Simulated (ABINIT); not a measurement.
# Beyond one shot: KIO3 (R3c), part 2 of 3

Aim: iterate the self-energy on KIO3 (R3c) and follow the gap from cycle to cycle.

ABINIT 10.8.3; PBEsol and many-body steps on it, plane waves. Known limits of the many-body steps: not at the basis limit; no spin-orbit coupling; coarse k mesh.

So far. Step 5 (evGW0, cycle 1): Against G0W0 in ABINIT (2×2×2 mesh, 196 bands, screening to 130.6 eV, Godby-Needs plasmon pole), the gap moves by +0.377 eV. This first cycle still uses the starting levels; it takes the full correction, at all points of the mesh, and its linearised value is 4.475 eV. Step 6 (evGW0, cycle 2): Against the cycle before, the gap moves by −0.220 eV.

**7. evGW0, cycle 3**

Level of this step: evGW0 on PBEsol, plane waves, norm-conserving pseudopotentials (ABINIT).

run.abi reads:

```
acell 3*1.0 Angstrom
rprim 
  3.140576631896 1.813212763813 5.136469555108
  -3.140576631896 1.813212763813 5.136469555108
  0.000000000000 -3.626425527694 5.136469555084
ntypat 3
znucl 19 53 8
natom 10
typat 1 1 2 2 3 3 3 3 3 3
xred 
  0.245790140000 0.245790140000 0.245790140000
  0.745790140000 0.745790140000 0.745790140000
  0.995903270000 0.995903270000 0.995903270000
  0.495903270000 0.495903270000 0.495903270000
  0.227187760000 0.740064830000 0.853433150000
  0.853433150000 0.227187760000 0.740064830000
  0.740064830000 0.853433150000 0.227187760000
  0.727187760000 0.353433150000 0.240064830000
  0.240064830000 0.727187760000 0.353433150000
  0.353433150000 0.240064830000 0.727187760000
pp_dirpath "pseudos"
pseudos "K.upf, I.upf, O.upf"
ecut 36
ngkpt 2 2 2
nshiftk 1
shiftk 0 0 0
kptopt 1
chksymbreak 0
istwfk *1
occopt 1
irdwfk 1
optdriver 4
nband 196
gwcalctyp 10
ecutsigx 36
symsigma 1
nkptgw 4
kptgw 
  0.0000000000 0.0000000000 0.0000000000
  0.5000000000 0.0000000000 0.0000000000
  0.5000000000 0.5000000000 0.0000000000
  0.5000000000 0.5000000000 0.5000000000
bdgw 
  17 46
  17 46
  17 46
  17 46
ecuteps 4.8
irdscr 1
ppmodel 1
irdqps 1
indata_prefix "in"
outdata_prefix "out"
tmpdata_prefix "tmp"
```

Started as:

```bash
$ OMP_NUM_THREADS=1 mpirun -n 8 abinit run.abi > log
```

Output:

```text
.Version 10.8.3 of ABINIT. v10.8.2 released Aug 2026.

 Symmetries : space group R3 c (#161); Bravais hR (rhombohedral)
[... echo of the input left out ...]
== DATASET  1 ==================================================================
-   mpi_nproc: 8, omp_nthreads: 1 (-1 if OMP is not activated)

--- !DatasetInfo
iteration_state: {dtset: 1, }
dimensions: {natom: 10, nkpt: 4, mband: 196, nsppol: 1, nspinor: 1, nspden: 1, mpw: 12262, }
cutoff_energies: {ecut:  36.0, pawecutdg:  -1.0, }
[...]
.  kptgw no:  2; Maximum DeltaE = (  -0.008   0.001) for band index: 23
.  kptgw no:  3; Maximum DeltaE = (  -0.009   0.001) for band index: 23
.  kptgw no:  4; Maximum DeltaE = (  -0.010   0.004) for band index: 19

== END DATASET(S) ==============================================================
================================================================================

 -outvars: echo values of variables after computation  --------
           etotal      0.0000000000E+00
            nband         196
             nkpt           4
          spgroup         161
 [... the other variables as echoed above ...]

 Calculation completed.
```

Elapsed: 9.2 min, on 8 MPI ranks of Arm Neoverse N1, shared host; peak memory 9.2 GiB.

Numbers from this step:

- quasiparticle gap on the mesh: 4.656 eV
- gap of the density functional on the mesh: 2.808 eV
- k of the valence top: 0, 0, 0
- k of the conduction bottom: 0, 0, 0
- least direct quasiparticle gap on the computed points: 4.656 eV

Against the cycle before, the gap moves by +0.024 eV.

**8. evGW0, cycle 4**

run.abi is that of step 7.

Output:

```text
.Version 10.8.3 of ABINIT. v10.8.2 released Aug 2026.

 Symmetries : space group R3 c (#161); Bravais hR (rhombohedral)
[... echo of the input left out ...]
== DATASET  1 ==================================================================
-   mpi_nproc: 8, omp_nthreads: 1 (-1 if OMP is not activated)

--- !DatasetInfo
iteration_state: {dtset: 1, }
dimensions: {natom: 10, nkpt: 4, mband: 196, nsppol: 1, nspinor: 1, nspden: 1, mpw: 12262, }
cutoff_energies: {ecut:  36.0, pawecutdg:  -1.0, }
[...]
.  kptgw no:  2; Maximum DeltaE = (  -0.001   0.000) for band index:  5
.  kptgw no:  3; Maximum DeltaE = (  -0.001  -0.000) for band index:  2
.  kptgw no:  4; Maximum DeltaE = (  -0.001   0.000) for band index:  5

== END DATASET(S) ==============================================================
================================================================================

 -outvars: echo values of variables after computation  --------
           etotal      0.0000000000E+00
            nband         196
             nkpt           4
          spgroup         161
 [... the other variables as echoed above ...]

 Calculation completed.
```

It took 8.9 min on 8 MPI ranks; peak memory 9.2 GiB.

Numbers from this step:

| Item | Value |
| --- | --- |
| quasiparticle gap on the mesh | 4.653 eV |
| gap of the density functional on the mesh | 2.808 eV |
| k of the valence top | 0, 0, 0 |
| k of the conduction bottom | 0, 0, 0 |
| least direct quasiparticle gap on the computed points | 4.653 eV |

Against the cycle before, the gap moves by −0.003 eV.

**9. Screening, 2×2×2 mesh, 196 bands, screening to 130.6 eV**

This step: RPA screening on PBEsol, plane waves, norm-conserving pseudopotentials.

Changes to run.abi since step 8:

```diff
@@ -31,22 +31,13 @@
 irdwfk 1
-optdriver 4
+optdriver 3
 nband 196
+ecuteps 4.8
+inclvkb 2
+awtr 1
+symchi 1
 gwcalctyp 10
-ecutsigx 36
-symsigma 1
-nkptgw 4
-kptgw 
-  0.0000000000 0.0000000000 0.0000000000
-  0.5000000000 0.0000000000 0.0000000000
-  0.5000000000 0.5000000000 0.0000000000
-  0.5000000000 0.5000000000 0.5000000000
-bdgw 
-  17 46
-  17 46
-  17 46
-  17 46
-ecuteps 4.8
-irdscr 1
-ppmodel 1
-irdqps 1
+mbpt_sciss 2.018 eV
+nqptdm 1
+qptdm 
+  0 0 0
 indata_prefix "in"
```

Output:

```text
.Version 10.8.3 of ABINIT. v10.8.2 released Aug 2026.

 Symmetries : space group R3 c (#161); Bravais hR (rhombohedral)
[... echo of the input left out ...]
== DATASET  1 ==================================================================
-   mpi_nproc: 8, omp_nthreads: 1 (-1 if OMP is not activated)

--- !DatasetInfo
iteration_state: {dtset: 1, }
dimensions: {natom: 10, nkpt: 4, mband: 196, nsppol: 1, nspinor: 1, nspden: 1, mpw: 12262, }
cutoff_energies: {ecut:  36.0, pawecutdg:  -1.0, }
electrons: {nelect:   6.80000000E+01, charge:   0.00000000E+00, occopt:   1.00000000E+00, tsmear:   1.00000000E-02, }

 SCREENING: Calculation of the susceptibility and dielectric matrices

 Based on a program developped by R.W. Godby, V. Olevano, G. Onida, and L. Reining.
 Incorporated in ABINIT by V. Olevano, G.-M. Rignanese, and M. Torrent.
.Using double precision arithmetic ; gwpc =  8

[... cell and pseudopotentials left out ...]
--------------------------------------------------------------------------------

 ==== K-mesh for the wavefunctions ====
 Number of points in the irreducible wedge :     4
[... list of points left out ...]
 Together with  6 symmetry operations and time-reversal symmetry
 yields     8 points in the full Brillouin Zone.

 ==== Q-mesh for the screening function ====
 Number of points in the irreducible wedge :     4
[... list of points left out ...]
 Together with  6 symmetry operations and time-reversal symmetry
 yields     8 points in the full Brillouin Zone.

 setmesh: FFT mesh size selected  =    48x   48x   48
          total number of points  =       110592

 vcoul_init : cutoff-mode = AUXILIARY_FUNCTION
 q-points for optical limit:   1
     1)      0.000010    0.000020    0.000030

 Dielectric matrix will be calculated only for some
 selected q points provided by the user through the input variables
 nqptdm and qptdm

- screening: taking advantage of time-reversal symmetry
- Maximum band index for partially occupied states nbvw = 34
- Remaining bands to be divided among processors   nbcw = 162
- Number of bands treated by each node ~20

 rdqps: reading QP wavefunctions of the previous step
        looking for file in_QPS
 file not found, 1st iteration initialized with KS eigenelements

 screening : performing a first self-consistency
 update of the energies in W by a scissor operator
 applying a scissor operator of [eV] :   2.018

 Number of electrons calculated from density =   68.0000; Expected =   68.0000
 average of density, n =  0.057417
 r_s =    1.6080
 omega_plasma =   23.1140 [eV]

 calculating chi0 at frequencies [eV] :
  1    0.000000E+00    0.000000E+00
  2    0.000000E+00    2.311398E+01

--------------------------------------------------------------------------------
  q-point number  1        q = ( 0.000000, 0.000000, 0.000000) [r.l.u.]
--------------------------------------------------------------------------------
[... chi0 elements left out ...]
 For q-point:  0.000010 0.000020 0.000030
  dielectric constant =   2.9369
  dielectric constant without local fields =   3.3901

  Average fulfillment of the sum rule on Im[epsilon] for q-point    1 :     63.89  [%]
[... wings left out ...]
== END DATASET(S) ==============================================================
================================================================================

 -outvars: echo values of variables after computation  --------
           etotal      0.0000000000E+00
            nband         196
             nkpt           4
          spgroup         161
 [... the other variables as echoed above ...]

 Calculation completed.
```

Elapsed: 95 s, on 8 MPI ranks; peak memory 5 GiB.

This step gave:

```yaml
eps_infinity_with_local_fields_on_this_mesh_along_the_program_s_q_direction: 2.937
the_same_without_local_fields: 3.390
plasma_frequency: 23.11 eV
plane_waves_in_the_screening_matrix: 609
```

This screening uses the functional's bands under a rigid shift, the mean opening of the cycle before.

**10. Screening, 2×2×2 mesh, 196 bands, screening to 130.6 eV**

This step: RPA screening on PBEsol from quasiparticle energies, plane waves, norm-conserving pseudopotentials.

Changes to run.abi since step 9:

```diff
@@ -37,7 +37,9 @@
 symchi 1
+irdqps 1
 gwcalctyp 10
-mbpt_sciss 2.018 eV
-nqptdm 1
+nqptdm 3
 qptdm 
-  0 0 0
+  0.5000000000 0.0000000000 0.0000000000
+  0.5000000000 0.5000000000 0.0000000000
+  0.5000000000 0.5000000000 0.5000000000
 indata_prefix "in"
```

mrgscr.stdin reads:

```
2
merged
q0_SCR
out_SCR
1
```

Started as:

```bash
$ OMP_NUM_THREADS=1 mpirun -n 8 abinit run.abi > log; mrgscr < mrgscr.stdin
```

Output:

```text
.Version 10.8.3 of ABINIT. v10.8.2 released Aug 2026.

 Symmetries : space group R3 c (#161); Bravais hR (rhombohedral)
[... echo of the input left out ...]
== DATASET  1 ==================================================================
-   mpi_nproc: 8, omp_nthreads: 1 (-1 if OMP is not activated)

--- !DatasetInfo
iteration_state: {dtset: 1, }
dimensions: {natom: 10, nkpt: 4, mband: 196, nsppol: 1, nspinor: 1, nspden: 1, mpw: 12262, }
cutoff_energies: {ecut:  36.0, pawecutdg:  -1.0, }
[...]
q-point number  1        q = ( 0.500000, 0.000000, 0.000000) [r.l.u.]
--------------------------------------------------------------------------------
[... chi0 elements left out ...]
  Average fulfillment of the sum rule on Im[epsilon] for q-point    2 :     67.65  [%]

--------------------------------------------------------------------------------
  q-point number  2        q = ( 0.500000, 0.500000, 0.000000) [r.l.u.]
--------------------------------------------------------------------------------
[... chi0 elements left out ...]
  Average fulfillment of the sum rule on Im[epsilon] for q-point    3 :     66.19  [%]

 [... 1 further q-points ...]
```

Wall time 83 s (8 MPI ranks); peak memory 4 GiB.

Numbers from this step:

```yaml
plasma_frequency: 23.11 eV
plane_waves_in_the_screening_matrix: 609
```

This screening reads the quasiparticle levels of the cycle before.

**11. evGW, cycle 1**

This step: evGW on PBEsol, plane waves, norm-conserving pseudopotentials.

Changes to run.abi since step 10:

```diff
@@ -31,12 +31,10 @@
 irdwfk 1
-optdriver 3
+optdriver 4
 nband 196
-ecuteps 4.8
-inclvkb 2
-awtr 1
-symchi 1
-irdqps 1
 gwcalctyp 10
-nqptdm 3
-qptdm 
+ecutsigx 36
+symsigma 1
+nkptgw 4
+kptgw 
+  0.0000000000 0.0000000000 0.0000000000
   0.5000000000 0.0000000000 0.0000000000
@@ -44,2 +42,11 @@
   0.5000000000 0.5000000000 0.5000000000
+bdgw 
+  17 46
+  17 46
+  17 46
+  17 46
+ecuteps 4.8
+irdscr 1
+ppmodel 1
+irdqps 1
 indata_prefix "in"
```

Started as:

```bash
$ OMP_NUM_THREADS=1 mpirun -n 8 abinit run.abi > log
```

Output:

```text
.Version 10.8.3 of ABINIT. v10.8.2 released Aug 2026.

 Symmetries : space group R3 c (#161); Bravais hR (rhombohedral)
[... echo of the input left out ...]
== DATASET  1 ==================================================================
-   mpi_nproc: 8, omp_nthreads: 1 (-1 if OMP is not activated)

--- !DatasetInfo
iteration_state: {dtset: 1, }
dimensions: {natom: 10, nkpt: 4, mband: 196, nsppol: 1, nspinor: 1, nspden: 1, mpw: 12262, }
cutoff_energies: {ecut:  36.0, pawecutdg:  -1.0, }
[...]
.  kptgw no:  2; Maximum DeltaE = (  -0.250   0.000) for band index:  1
.  kptgw no:  3; Maximum DeltaE = (  -0.256   0.000) for band index:  2
.  kptgw no:  4; Maximum DeltaE = (   0.123  -0.000) for band index:  5

== END DATASET(S) ==============================================================
================================================================================

 -outvars: echo values of variables after computation  --------
           etotal      0.0000000000E+00
            nband         196
             nkpt           4
          spgroup         161
 [... the other variables as echoed above ...]

 Calculation completed.
```

Wall time 9.5 min (8 MPI ranks); peak memory 9.2 GiB; 76 min of CPU time.

Numbers from this step:

```
quasiparticle gap on the mesh                         : 5.007 eV
gap of the density functional on the mesh             : 2.808 eV
k of the valence top                                  : 0, 0, 0
k of the conduction bottom                            : 0, 0, 0
least direct quasiparticle gap on the computed points : 5.007 eV
```

Against G0W0 in ABINIT (2×2×2 mesh, 196 bands, screening to 130.6 eV, Godby-Needs plasmon pole), the gap moves by +0.532 eV.

**12. Screening, 2×2×2 mesh, 196 bands, screening to 130.6 eV**

This step: RPA screening on PBEsol, plane waves, norm-conserving pseudopotentials.

Changes to run.abi since step 11:

```diff
@@ -31,22 +31,13 @@
 irdwfk 1
-optdriver 4
+optdriver 3
 nband 196
+ecuteps 4.8
+inclvkb 2
+awtr 1
+symchi 1
 gwcalctyp 10
-ecutsigx 36
-symsigma 1
-nkptgw 4
-kptgw 
-  0.0000000000 0.0000000000 0.0000000000
-  0.5000000000 0.0000000000 0.0000000000
-  0.5000000000 0.5000000000 0.0000000000
-  0.5000000000 0.5000000000 0.5000000000
-bdgw 
-  17 46
-  17 46
-  17 46
-  17 46
-ecuteps 4.8
-irdscr 1
-ppmodel 1
-irdqps 1
+mbpt_sciss 2.435 eV
+nqptdm 1
+qptdm 
+  0 0 0
 indata_prefix "in"
```

Output:

```text
.Version 10.8.3 of ABINIT. v10.8.2 released Aug 2026.

 Symmetries : space group R3 c (#161); Bravais hR (rhombohedral)
[... echo of the input left out ...]
== DATASET  1 ==================================================================
-   mpi_nproc: 8, omp_nthreads: 1 (-1 if OMP is not activated)

--- !DatasetInfo
iteration_state: {dtset: 1, }
dimensions: {natom: 10, nkpt: 4, mband: 196, nsppol: 1, nspinor: 1, nspden: 1, mpw: 12262, }
cutoff_energies: {ecut:  36.0, pawecutdg:  -1.0, }
[...]
[... chi0 elements left out ...]
 For q-point:  0.000010 0.000020 0.000030
  dielectric constant =   2.8630
  dielectric constant without local fields =   3.2900

  Average fulfillment of the sum rule on Im[epsilon] for q-point    1 :     64.92  [%]
[... wings left out ...]
== END DATASET(S) ==============================================================
================================================================================

 -outvars: echo values of variables after computation  --------
           etotal      0.0000000000E+00
            nband         196
             nkpt           4
          spgroup         161
 [... the other variables as echoed above ...]

 Calculation completed.
```

It took 98 s on 8 MPI ranks; peak memory 5 GiB; 13 min of CPU time.

This step gave:

- ε∞ with local fields, on this mesh, along the program's q direction: 2.863
- the same without local fields: 3.29
- plasma frequency: 23.11 eV
- plane waves in the screening matrix: 609

This screening uses the functional's bands under a rigid shift, the mean opening of the cycle before.

**13. Screening, 2×2×2 mesh, 196 bands, screening to 130.6 eV**

This step: RPA screening on PBEsol from quasiparticle energies, plane waves, norm-conserving pseudopotentials.

Changes to run.abi since step 12:

```diff
@@ -37,7 +37,9 @@
 symchi 1
+irdqps 1
 gwcalctyp 10
-mbpt_sciss 2.435 eV
-nqptdm 1
+nqptdm 3
 qptdm 
-  0 0 0
+  0.5000000000 0.0000000000 0.0000000000
+  0.5000000000 0.5000000000 0.0000000000
+  0.5000000000 0.5000000000 0.5000000000
 indata_prefix "in"
```

mrgscr.stdin is that of step 10.

Started as:

```bash
$ OMP_NUM_THREADS=1 mpirun -n 8 abinit run.abi > log; mrgscr < mrgscr.stdin
```

Output:

```text
.Version 10.8.3 of ABINIT. v10.8.2 released Aug 2026.

 Symmetries : space group R3 c (#161); Bravais hR (rhombohedral)
[... echo of the input left out ...]
== DATASET  1 ==================================================================
-   mpi_nproc: 8, omp_nthreads: 1 (-1 if OMP is not activated)

--- !DatasetInfo
iteration_state: {dtset: 1, }
dimensions: {natom: 10, nkpt: 4, mband: 196, nsppol: 1, nspinor: 1, nspden: 1, mpw: 12262, }
cutoff_energies: {ecut:  36.0, pawecutdg:  -1.0, }
[...]
q-point number  1        q = ( 0.500000, 0.000000, 0.000000) [r.l.u.]
--------------------------------------------------------------------------------
[... chi0 elements left out ...]
  Average fulfillment of the sum rule on Im[epsilon] for q-point    2 :     68.63  [%]

--------------------------------------------------------------------------------
  q-point number  2        q = ( 0.500000, 0.500000, 0.000000) [r.l.u.]
--------------------------------------------------------------------------------
[... chi0 elements left out ...]
  Average fulfillment of the sum rule on Im[epsilon] for q-point    3 :     67.07  [%]

 [... 1 further q-points ...]
```

The job ended after 80 s (8 MPI ranks; peak memory 4 GiB; 11 min of CPU time).

This step gave:

```
plasma frequency                    : 23.11 eV
plane waves in the screening matrix : 609
```

This screening reads the quasiparticle levels of the cycle before.

**14. evGW, cycle 2**

This step: evGW on PBEsol, plane waves, norm-conserving pseudopotentials.

Changes to run.abi since step 13:

```diff
@@ -31,12 +31,10 @@
 irdwfk 1
-optdriver 3
+optdriver 4
 nband 196
-ecuteps 4.8
-inclvkb 2
-awtr 1
-symchi 1
-irdqps 1
 gwcalctyp 10
-nqptdm 3
-qptdm 
+ecutsigx 36
+symsigma 1
+nkptgw 4
+kptgw 
+  0.0000000000 0.0000000000 0.0000000000
   0.5000000000 0.0000000000 0.0000000000
@@ -44,2 +42,11 @@
   0.5000000000 0.5000000000 0.5000000000
+bdgw 
+  17 46
+  17 46
+  17 46
+  17 46
+ecuteps 4.8
+irdscr 1
+ppmodel 1
+irdqps 1
 indata_prefix "in"
```

Started as:

```bash
$ OMP_NUM_THREADS=1 mpirun -n 8 abinit run.abi > log
```

Output:

```text
.Version 10.8.3 of ABINIT. v10.8.2 released Aug 2026.

 Symmetries : space group R3 c (#161); Bravais hR (rhombohedral)
[... echo of the input left out ...]
== DATASET  1 ==================================================================
-   mpi_nproc: 8, omp_nthreads: 1 (-1 if OMP is not activated)

--- !DatasetInfo
iteration_state: {dtset: 1, }
dimensions: {natom: 10, nkpt: 4, mband: 196, nsppol: 1, nspinor: 1, nspden: 1, mpw: 12262, }
cutoff_energies: {ecut:  36.0, pawecutdg:  -1.0, }
[...]
.  kptgw no:  2; Maximum DeltaE = (   0.004   0.002) for band index:  9
.  kptgw no:  3; Maximum DeltaE = (   0.008   0.000) for band index:  8
.  kptgw no:  4; Maximum DeltaE = (   0.005  -0.000) for band index:  7

== END DATASET(S) ==============================================================
================================================================================

 -outvars: echo values of variables after computation  --------
           etotal      0.0000000000E+00
            nband         196
             nkpt           4
          spgroup         161
 [... the other variables as echoed above ...]

 Calculation completed.
```

The job ended after 9.6 min (8 MPI ranks; peak memory 9.2 GiB).

This step gave:

- quasiparticle gap on the mesh: 5.045 eV
- gap of the density functional on the mesh: 2.808 eV
- k of the valence top: 0, 0, 0
- k of the conduction bottom: 0, 0, 0
- least direct quasiparticle gap on the computed points: 5.045 eV

Against the cycle before, the gap moves by +0.038 eV.

[end of part 2 of 3]

[Paths, hosts, dates, memory and timing lines, banners, echoed tables and standing remarks are left out of the program output.]

[Logs are printed without paths, hosts, clocks, repeated set-up lines and the standing remarks that a program may print on its own settings, such as how far it seeks lower states.]

[Runs of the session that timed out or met a known fault of the program may be left out.]

[Hosts, paths, dates, database ids (printed as entryN), source tags and the programs' standing remarks are cut or masked in the printed files.]

[G0W0 gaps are taken among the corrected bands and points alone; a level outside them can change the order at an edge.]

[Where the unnamed code stands beside ABINIT at settings called matched, ABINIT's density can come from a denser mesh and the files from another edition; pairs whose starting gaps differed by over 0.03 eV were left out, so agreement reads better than it is.]
